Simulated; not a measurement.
## SiO2: deformation potentials from strained cells

Aim: how do the band edges of SiO2 move and split under small strains? The cell was relaxed beforehand at this level; its volume lies 2.3 % under that of the starting entry.

Method: DFT PBEsol, scalar-relativistic, plane waves, PAW; PAW set soft_1.

### 1. The starting structure

It takes space group Pbcn (No. 60, orthorhombic). Conventional cell: a = 4.081 Å, b = 5.041 Å, c = 4.496 Å, α = 90.00°, β = 90.00°, γ = 90.00°. Nearest to Si lie 6 O at 1.77 to 1.82 Å. O has 3 Si at 1.77 to 1.82 Å nearest. Farther neighbours and most contacts between anions are not listed.

### 2. Tighter thresholds

The runs that follow take small differences, which need a base closer to rest than an ordinary relaxation gives.

input.yaml reads:

```yaml
crystal:
  lattice:
    - [4.0812325104, 0.0, 0.0]
    - [0.0, 5.0405402925, 0.0]
    - [0.0, 0.0, 4.4955689805]
  atoms:
    - { symbol: Si, position: [0.5, 0.3479584869, 0.75] }
    - { symbol: Si, position: [0.0, 0.1520415131, 0.25] }
    - { symbol: Si, position: [0.5, 0.6520415131, 0.25] }
    - { symbol: Si, position: [0.0, 0.8479584869, 0.75] }
    - { symbol: O, position: [0.268393907, 0.6171426022, 0.5801515187] }
    - { symbol: O, position: [0.768393907, 0.8828573978, 0.4198484813] }
    - { symbol: O, position: [0.231606093, 0.8828573978, 0.0801515187] }
    - { symbol: O, position: [0.731606093, 0.6171426022, 0.9198484813] }
    - { symbol: O, position: [0.268393907, 0.3828573978, 0.0801515187] }
    - { symbol: O, position: [0.768393907, 0.1171426022, 0.9198484813] }
    - { symbol: O, position: [0.231606093, 0.1171426022, 0.5801515187] }
    - { symbol: O, position: [0.731606093, 0.3828573978, 0.4198484813] }
kpoints:
  mp_grid: { grid: [6, 4, 4] }
hamiltonian:
  xc: pbesol
  pseudopotentials: { kind: paw, paw: { folder: soft_1 }, xc_functional: pbe }
scf:
  occupations: { method: fixed }
output:
  forces: true
  stress: true
  eigenvalues: true
basis:
  ecutwfc: 600.0
relax:
  adjacent_minimum: "off"
  f_tol: 0.001
  max_steps: 60
  cell: { stress_tol: 0.01 }
```

Command:

```console
> dft run input.yaml --threads 4 --pin off --max-ram 16384MiB --backend cpu --events-out ev --progress --plain --runs-dir out
```

Numbers of over 12 decimals in the logs are rounded to 6 here.

The program printed:

```text
Engine: dft, aarch64-unknown-linux-gnu
Pseudopotentials: kind: paw
Pseudopotential: Si, paw, valence charge 4, recommended cutoff 420 eV (normal), soft_1/Si.paw
Pseudopotential: O, paw, valence charge 6, recommended cutoff 420 eV (normal), soft_1/O.paw
Functional definition: PBEsol
  exchange = pbesol_x
  correlation = pbesol_c
Crystal: 12 atoms, lattice volume = 92.481 Å³
[...]
- { symbol: O, position: [0.268388, 0.617158, 0.580146] }
    - { symbol: O, position: [0.768388, 0.882842, 0.419854] }
    - { symbol: O, position: [0.231612, 0.882842, 0.080146] }
    - { symbol: O, position: [0.731612, 0.617158, 0.919854] }
    - { symbol: O, position: [0.268388, 0.382842, 0.080146] }
    - { symbol: O, position: [0.768388, 0.117158, 0.919854] }
    - { symbol: O, position: [0.231612, 0.117158, 0.580146] }
    - { symbol: O, position: [0.731612, 0.382842, 0.419854] }
[key lines of the parts left out:]
SCF converged after 5 iterations
Free energy (F): -6985.093985 eV
Fermi energy:    10.181265 eV
P = ⅓ Tr σ = -0.0002 GPa (-0.002 kbar)
```

It took 18 s on 4 threads of Arm Neoverse V2, shared host; peak memory 0.57 GiB.

Little changed from the start: no atom moved by 0.005 Å and no cell edge by 0.1 %.

A gap read on the k-mesh alone can miss the band edges.

This step gave:

```yaml
free_energy: -6985.0940 eV
pressure: -2.37e-4 GPa
energy_per_atom: -582.0912 eV
volume_per_atom: 7.707 Å³/atom
vbm_k: 0, 0, 0
cbm_k: 0, 0, 0
gap_on_the_ground_state_mesh: 5.638 eV
direct_gap_on_the_ground_state_mesh: 5.638 eV
```

### 3. Effective masses

The curvature is taken from levels at small steps around each extremum, in 13 directions and at two step lengths.

input.yaml reads:

```yaml
crystal:
  lattice:
    - [4.0812800297, 0.0, 0.0]
    - [0.0, 5.0405631225, 0.0]
    - [0.0, 0.0, 4.4954315235]
  atoms:
    - { symbol: Si, position: [0.5, 0.3479215148, 0.75] }
    - { symbol: Si, position: [0.0, 0.1520784852, 0.25] }
    - { symbol: Si, position: [0.5, 0.6520784852, 0.25] }
    - { symbol: Si, position: [0.0, 0.8479215148, 0.75] }
    - { symbol: O, position: [0.2683884696, 0.6171584163, 0.580146032] }
    - { symbol: O, position: [0.7683884696, 0.8828415837, 0.419853968] }
    - { symbol: O, position: [0.2316115304, 0.8828415837, 0.080146032] }
    - { symbol: O, position: [0.7316115304, 0.6171584163, 0.919853968] }
    - { symbol: O, position: [0.2683884696, 0.3828415837, 0.080146032] }
    - { symbol: O, position: [0.7683884696, 0.1171584163, 0.919853968] }
    - { symbol: O, position: [0.2316115304, 0.1171584163, 0.580146032] }
    - { symbol: O, position: [0.7316115304, 0.3828415837, 0.419853968] }
kpoints:
  mp_grid: { grid: [6, 4, 4] }
hamiltonian:
  xc: pbesol
  pseudopotentials: { kind: paw, paw: { folder: soft_1 }, xc_functional: pbe }
scf:
  occupations: { method: gaussian, width: 0.01 }
  n_extra_bands: 18
output:
  eigenvalues: true
  eigenstates:
    kpoints:
      - [0.0, 0.0, 0.0]
      - [0.005196447, 0.0, 0.0]
      - [0.0, 0.006417844, 0.0]
      - [0.0, 0.0, 0.005723761]
      - [0.003674443, 0.004538101, 0.0]
      - [0.003674443, -0.004538101, 0.0]
      - [0.003674443, 0.0, 0.00404731]
      - [0.003674443, 0.0, -0.00404731]
      [... 151 more points cut here ...]
basis:
  ecutwfc: 600.0
checkpoint:
  read: start.run
  write: ck
  compress: false
  write_wavefunctions: false
  write_every: 100000
```

The program printed:

```text
Warning: checkpoint.read: basis.xc_grid differs: saved 2, current 1 (points along each axis for each point of the dense box; where the key is left out runs that use forces, runs that use the stress, dielectric runs by a finite field, finite-displacement phonons, runs of phonons.displacement_patterns under a GGA or a meta-GGA, phonons by method: dfpt, dielectric runs by the response, runs on support functions, runs on [...]
[...]
--- Band table (eV; the first three rows and the last of 36) ---
  k-point 0: bands = [... 28 lower, 9.3766, 9.7876, 9.8294, 10.1813, 15.8198, 17.8011, 18.8846, 19.0744, ... 14 higher]
  k-point 1: bands = [... 28 lower, 9.2298, 9.4880, 9.6469, 10.0667, 16.7838, 18.1852, 18.8387, 18.9007, ... 14 higher]
  k-point 2: bands = [... 28 lower, 9.4151, 9.4151, 9.7024, 9.7024, 17.9653, 17.9653, 18.2777, 18.2777, ... 14 higher]
  k-point 35: bands = [... 28 lower, 9.1714, 9.1714, 9.1714, 9.1714, 18.3922, 18.3922, 18.3922, 18.3922, ... 14 higher]
[key lines of the parts left out:]
SCF converged after 3 iterations
Free energy (F): -6985.093994 eV
Fermi energy:    13.000510 eV
```

The job ended after 14 s (4 threads; peak memory 0.81 GiB).

This step gave:

```yaml
gap: 5.638 eV
least_direct_gap_at_the_extrema: 5.638 eV
```

Principal masses from central differences at 0.008 and 0.03 1/Å; none where several bands meet, where no mass tensor could be fitted or where the gap at the point is too small for a parabola. Band extrema:

```
      band     point      k1  k2  k3  valleys in the zone  degeneracy  E - E_VBM (eV)  direct gap there (eV)  m1 (m_e)  m2 (m_e)  m3 (m_e)  DOS mass of one valley (m_e)  conductivity mass (m_e)  non-parabolicity (1/eV)
conduction         Γ       0   0   0                    1           1           5.638                  5.638      0.39     0.416     0.418                         0.408                    0.408                        -
   valence         Γ       0   0   0                    1           1               0                  5.638     0.395      4.02      5.15                          2.01                     1.01                        -
   valence  Γ-X 0.67  0.3373   0   0                    2           1         -0.1844                  7.435     0.951      1.42      4.07                          1.76                      1.5                        -
```

The refined gap is 5.638 eV, within a few meV of the value on the ground-state mesh.

### 4. Strained cell: uniform, +0.5 %

Uniform scaling of the cell gives the volume potentials and the stiffness against it.

The cell differs from the one that the last finished run ended in (a 4.081 → 4.102 Å, b 5.041 → 5.066 Å, c 4.495 → 4.518 Å).

input.yaml reads:

```yaml
crystal:
  lattice:
    - [4.1016864299, 0.0, 0.0]
    - [0.0, 5.0657659381, 0.0]
    - [0.0, 0.0, 4.5179086812]
  atoms:
    - { symbol: Si, position: [0.5, 0.3479215148, 0.75] }
    - { symbol: Si, position: [0.0, 0.1520784852, 0.25] }
    - { symbol: Si, position: [0.5, 0.6520784852, 0.25] }
    - { symbol: Si, position: [0.0, 0.8479215148, 0.75] }
    - { symbol: O, position: [0.2683884696, 0.6171584163, 0.580146032] }
    - { symbol: O, position: [0.7683884696, 0.8828415837, 0.419853968] }
    - { symbol: O, position: [0.2316115304, 0.8828415837, 0.080146032] }
    - { symbol: O, position: [0.7316115304, 0.6171584163, 0.919853968] }
    - { symbol: O, position: [0.2683884696, 0.3828415837, 0.080146032] }
    - { symbol: O, position: [0.7683884696, 0.1171584163, 0.919853968] }
    - { symbol: O, position: [0.2316115304, 0.1171584163, 0.580146032] }
    - { symbol: O, position: [0.7316115304, 0.3828415837, 0.419853968] }
kpoints:
  mp_grid: { grid: [4, 4, 4] }
hamiltonian:
  xc: pbesol
  pseudopotentials: { kind: paw, paw: { folder: soft_1 }, xc_functional: pbe }
scf:
  occupations: { method: gaussian, width: 0.01 }
  n_extra_bands: 11
output:
  forces: true
  stress: true
  eigenvalues: true
  eigenstates: { kpoints: [[0.0, 0.0, 0.0], [0.0, 0.0, 0.0]] }
  write_potential: true
  volumetric_format: npy
basis:
  ecutwfc: 600.0
relax:
  adjacent_minimum: "off"
  f_tol: 0.002
  max_steps: 30
```

The program printed:

```text
[...]
- { symbol: O, position: [0.269076, 0.617472, 0.580029] }
    - { symbol: O, position: [0.769076, 0.882528, 0.419971] }
    - { symbol: O, position: [0.230924, 0.882528, 0.080029] }
    - { symbol: O, position: [0.730924, 0.617472, 0.919971] }
    - { symbol: O, position: [0.269076, 0.382528, 0.080029] }
    - { symbol: O, position: [0.769076, 0.117472, 0.919971] }
    - { symbol: O, position: [0.230924, 0.117472, 0.580029] }
    - { symbol: O, position: [0.730924, 0.382528, 0.419971] }
[key lines of the parts left out:]
SCF converged after 3 iterations
Free energy (F): -6985.074090 eV
Fermi energy:    12.633910 eV
P = ⅓ Tr σ = -4.5094 GPa (-45.094 kbar)
```

It took 12 s on 4 threads; peak memory 0.54 GiB.

Hardly anything moved in the relaxation; the energy changed by under 0.2 meV an atom.

From the run's Fermi level; bands 1 to 32 are filled. Levels at the listed points:

```
k1  k2  k3  band 30 (eV)  band 31 (eV)  band 32 (eV)  band 33 (eV)  band 34 (eV)  band 35 (eV)
 0   0   0        -3.063        -3.038         -2.69          2.69         4.832         5.888
 0   0   0        -3.063        -3.038         -2.69          2.69         4.832         5.888
```

The pressure is -4.51 GPa.

### 5. Strained cell: uniform, -0.5 %

The same strain reversed: the difference of the two runs gives the linear term.

The cell differs from the one that the last finished run ended in (a 4.102 → 4.061 Å, b 5.066 → 5.015 Å, c 4.518 → 4.473 Å).

Edit input.yaml of step 4 so:

```diff
@@ -2,5 +2,5 @@
   lattice:
-    - [4.1016864299, 0.0, 0.0]
-    - [0.0, 5.0657659381, 0.0]
-    - [0.0, 0.0, 4.5179086812]
+    - [4.0608736296, 0.0, 0.0]
+    - [0.0, 5.0153603069, 0.0]
+    - [0.0, 0.0, 4.4729543659]
   atoms:
```

The program printed:

```text
[...]
Crystal: 12 atoms, lattice volume = 91.100 Å³
Basis set: ecut = 600 eV, 3025 PW (Γ), exchange–correlation on 72×90×72 points (8 copies of the dense FFT grid, shifted against one another)
Bands: 43, of which v1, the nominal top of the filled ones, is band 32 counted from 1 (31 counted from 0)
Symmetry: 8 space group operations
[...]
- { symbol: O, position: [0.267707, 0.616848, 0.580244] }
    - { symbol: O, position: [0.767707, 0.883152, 0.419756] }
    - { symbol: O, position: [0.232293, 0.883152, 0.080244] }
    - { symbol: O, position: [0.732293, 0.616848, 0.919756] }
    - { symbol: O, position: [0.267707, 0.383152, 0.080244] }
    - { symbol: O, position: [0.767707, 0.116848, 0.919756] }
    - { symbol: O, position: [0.232293, 0.116848, 0.580244] }
    - { symbol: O, position: [0.732293, 0.383152, 0.419756] }
[key lines of the parts left out:]
SCF converged after 3 iterations
Free energy (F): -6985.073458 eV
Fermi energy:    13.374155 eV
P = ⅓ Tr σ = 4.8301 GPa (48.301 kbar)
```

It took 11 s on 4 threads; peak memory 0.53 GiB; 44 s of CPU time.

No atom moved by 0.005 Å in the relaxation.

From the run's Fermi level; bands 1 to 32 are filled. Levels at the listed points:

```
k1  k2  k3  band 30 (eV)  band 31 (eV)  band 32 (eV)  band 33 (eV)  band 34 (eV)  band 35 (eV)
 0   0   0        -3.367        -3.307        -2.951         2.951         4.769          5.88
 0   0   0        -3.367        -3.307        -2.951         2.951         4.769          5.88
```

The pressure is 4.83 GPa.

### 6. Strained cell: along x, +0.5 %

A stretch along x gives the potentials and stresses for that axis.

The cell differs from the one that the last finished run ended in (a 4.061 → 4.102 Å, b 5.015 → 5.041 Å, c 4.473 → 4.495 Å).

Edit input.yaml of step 5 so:

```diff
@@ -2,5 +2,5 @@
   lattice:
-    - [4.0608736296, 0.0, 0.0]
-    - [0.0, 5.0153603069, 0.0]
-    - [0.0, 0.0, 4.4729543659]
+    - [4.1016864299, 0.0, 0.0]
+    - [0.0, 5.0405631225, 0.0]
+    - [0.0, 0.0, 4.4954315235]
   atoms:
```

The program printed:

```text
[...]
Crystal: 12 atoms, lattice volume = 92.942 Å³
Basis set: ecut = 600 eV, 3077 PW (Γ), exchange–correlation on 72×90×72 points (8 copies of the dense FFT grid, shifted against one another)
Bands: 43, of which v1, the nominal top of the filled ones, is band 32 counted from 1 (31 counted from 0)
Symmetry: 8 space group operations
[...]
- { symbol: O, position: [0.268890, 0.617201, 0.580072] }
    - { symbol: O, position: [0.768890, 0.882799, 0.419928] }
    - { symbol: O, position: [0.231110, 0.882799, 0.080072] }
    - { symbol: O, position: [0.731110, 0.617201, 0.919928] }
    - { symbol: O, position: [0.268890, 0.382799, 0.080072] }
    - { symbol: O, position: [0.768890, 0.117201, 0.919928] }
    - { symbol: O, position: [0.231110, 0.117201, 0.580072] }
    - { symbol: O, position: [0.731110, 0.382799, 0.419928] }
[key lines of the parts left out:]
SCF converged after 3 iterations
Free energy (F): -6985.090128 eV
Fermi energy:    12.865618 eV
P = ⅓ Tr σ = -1.4480 GPa (-14.480 kbar)
```

The job ended after 11 s (4 threads; peak memory 0.54 GiB).

No atom moved by 0.005 Å in the relaxation.

From the run's Fermi level; bands 1 to 32 are filled. Levels at the listed points:

```
k1  k2  k3  band 30 (eV)  band 31 (eV)  band 32 (eV)  band 33 (eV)  band 34 (eV)  band 35 (eV)
 0   0   0        -3.135        -3.105        -2.792         2.792         4.836         5.951
 0   0   0        -3.135        -3.105        -2.792         2.792         4.836         5.951
```

### 7. Strained cell: along x, -0.5 %

The same strain reversed: the difference of the two runs gives the linear term.

The cell differs from the one that the last finished run ended in (a 4.102 → 4.061 Å).

Edit input.yaml of step 6 so:

```diff
@@ -2,3 +2,3 @@
   lattice:
-    - [4.1016864299, 0.0, 0.0]
+    - [4.0608736296, 0.0, 0.0]
     - [0.0, 5.0405631225, 0.0]
```

The program printed:

```text
[...]
Crystal: 12 atoms, lattice volume = 92.017 Å³
Basis set: ecut = 600 eV, 3049 PW (Γ), exchange–correlation on 72×90×72 points (8 copies of the dense FFT grid, shifted against one another)
Bands: 43, of which v1, the nominal top of the filled ones, is band 32 counted from 1 (31 counted from 0)
Symmetry: 8 space group operations
[...]
- { symbol: O, position: [0.267892, 0.617118, 0.580217] }
    - { symbol: O, position: [0.767892, 0.882882, 0.419783] }
    - { symbol: O, position: [0.232108, 0.882882, 0.080217] }
    - { symbol: O, position: [0.732108, 0.617118, 0.919783] }
    - { symbol: O, position: [0.267892, 0.382882, 0.080217] }
    - { symbol: O, position: [0.767892, 0.117118, 0.919783] }
    - { symbol: O, position: [0.232108, 0.117118, 0.580217] }
    - { symbol: O, position: [0.732108, 0.382882, 0.419783] }
[key lines of the parts left out:]
SCF converged after 3 iterations
Free energy (F): -6985.090104 eV
Fermi energy:    13.136387 eV
P = ⅓ Tr σ = 1.4875 GPa (14.875 kbar)
```

Wall time 11 s (4 threads); peak memory 0.53 GiB; 44 s of CPU time.

Hardly anything moved in the relaxation; the energy changed by under 0.2 meV an atom.

From the run's Fermi level; bands 1 to 32 are filled. Levels at the listed points:

```
k1  k2  k3  band 30 (eV)  band 31 (eV)  band 32 (eV)  band 33 (eV)  band 34 (eV)  band 35 (eV)
 0   0   0        -3.291        -3.238        -2.846         2.846         4.765         5.817
 0   0   0        -3.291        -3.238        -2.846         2.846         4.765         5.817
```

### 8. Strained cell: along y, +0.5 %

A stretch along y gives the potentials and stresses for that axis.

The cell differs from the one that the last finished run ended in (a 4.061 → 4.081 Å, b 5.041 → 5.066 Å).

Edit input.yaml of step 7 so:

```diff
@@ -2,4 +2,4 @@
   lattice:
-    - [4.0608736296, 0.0, 0.0]
-    - [0.0, 5.0405631225, 0.0]
+    - [4.0812800297, 0.0, 0.0]
+    - [0.0, 5.0657659381, 0.0]
     - [0.0, 0.0, 4.4954315235]
```

The program printed:

```text
[...]
Crystal: 12 atoms, lattice volume = 92.942 Å³
Basis set: ecut = 600 eV, 3077 PW (Γ), exchange–correlation on 72×90×72 points (8 copies of the dense FFT grid, shifted against one another)
Bands: 43, of which v1, the nominal top of the filled ones, is band 32 counted from 1 (31 counted from 0)
Symmetry: 8 space group operations
[...]
- { symbol: O, position: [0.268393, 0.617286, 0.580037] }
    - { symbol: O, position: [0.768393, 0.882714, 0.419963] }
    - { symbol: O, position: [0.231607, 0.882714, 0.080037] }
    - { symbol: O, position: [0.731607, 0.617286, 0.919963] }
    - { symbol: O, position: [0.268393, 0.382714, 0.080037] }
    - { symbol: O, position: [0.768393, 0.117286, 0.919963] }
    - { symbol: O, position: [0.231607, 0.117286, 0.580037] }
    - { symbol: O, position: [0.731607, 0.382714, 0.419963] }
[key lines of the parts left out:]
SCF converged after 5 iterations
Free energy (F): -6985.089803 eV
Fermi energy:    12.886734 eV
P = ⅓ Tr σ = -1.5233 GPa (-15.233 kbar)
```

Run time: 7.8 s. Hardware: 4 threads; peak memory 0.54 GiB; 30 s of CPU time.

From the run's Fermi level; bands 1 to 32 are filled. Levels at the listed points:

```
k1  k2  k3  band 30 (eV)  band 31 (eV)  band 32 (eV)  band 33 (eV)  band 34 (eV)  band 35 (eV)
 0   0   0        -3.196        -3.135        -2.768         2.768          4.75         5.854
 0   0   0        -3.196        -3.135        -2.768         2.768          4.75         5.854
```

### 9. Strained cell: along y, -0.5 %

The opposite sign, so that central differences cancel the even orders.

The cell differs from the one that the last finished run ended in (b 5.066 → 5.015 Å).

Edit input.yaml of step 8 so:

```diff
@@ -3,3 +3,3 @@
     - [4.0812800297, 0.0, 0.0]
-    - [0.0, 5.0657659381, 0.0]
+    - [0.0, 5.0153603069, 0.0]
     - [0.0, 0.0, 4.4954315235]
```

The program printed:

```text
[...]
Crystal: 12 atoms, lattice volume = 92.017 Å³
Basis set: ecut = 600 eV, 3057 PW (Γ), exchange–correlation on 72×90×72 points (8 copies of the dense FFT grid, shifted against one another)
Bands: 43, of which v1, the nominal top of the filled ones, is band 32 counted from 1 (31 counted from 0)
Symmetry: 8 space group operations
[...]
- { symbol: O, position: [0.268389, 0.617035, 0.580240] }
    - { symbol: O, position: [0.768389, 0.882965, 0.419760] }
    - { symbol: O, position: [0.231611, 0.882965, 0.080240] }
    - { symbol: O, position: [0.731611, 0.617035, 0.919760] }
    - { symbol: O, position: [0.268389, 0.382965, 0.080240] }
    - { symbol: O, position: [0.768389, 0.117035, 0.919760] }
    - { symbol: O, position: [0.231611, 0.117035, 0.580240] }
    - { symbol: O, position: [0.731611, 0.382965, 0.419760] }
[key lines of the parts left out:]
SCF converged after 5 iterations
Free energy (F): -6985.089702 eV
Fermi energy:    13.114868 eV
P = ⅓ Tr σ = 1.5742 GPa (15.742 kbar)
```

Run time: 7.8 s. Hardware: 4 threads; peak memory 0.53 GiB; 30 s of CPU time.

From the run's Fermi level; bands 1 to 32 are filled. Levels at the listed points:

```
k1  k2  k3  band 30 (eV)  band 31 (eV)  band 32 (eV)  band 33 (eV)  band 34 (eV)  band 35 (eV)
 0   0   0        -3.229        -3.207         -2.87          2.87         4.852         5.912
 0   0   0        -3.229        -3.207         -2.87          2.87         4.852         5.912
```

(Continued in part 2 of 2.)

[Launcher and loader lines and one remark on files are left out of these logs.]

[Logs are printed without paths, hosts, clocks, repeated set-up lines and the standing remarks that a program may print on its own settings, such as how far it seeks lower states.]

[Hosts, paths, dates, database ids (printed as entryN), source tags and the programs' standing remarks are cut or masked in the printed files.]
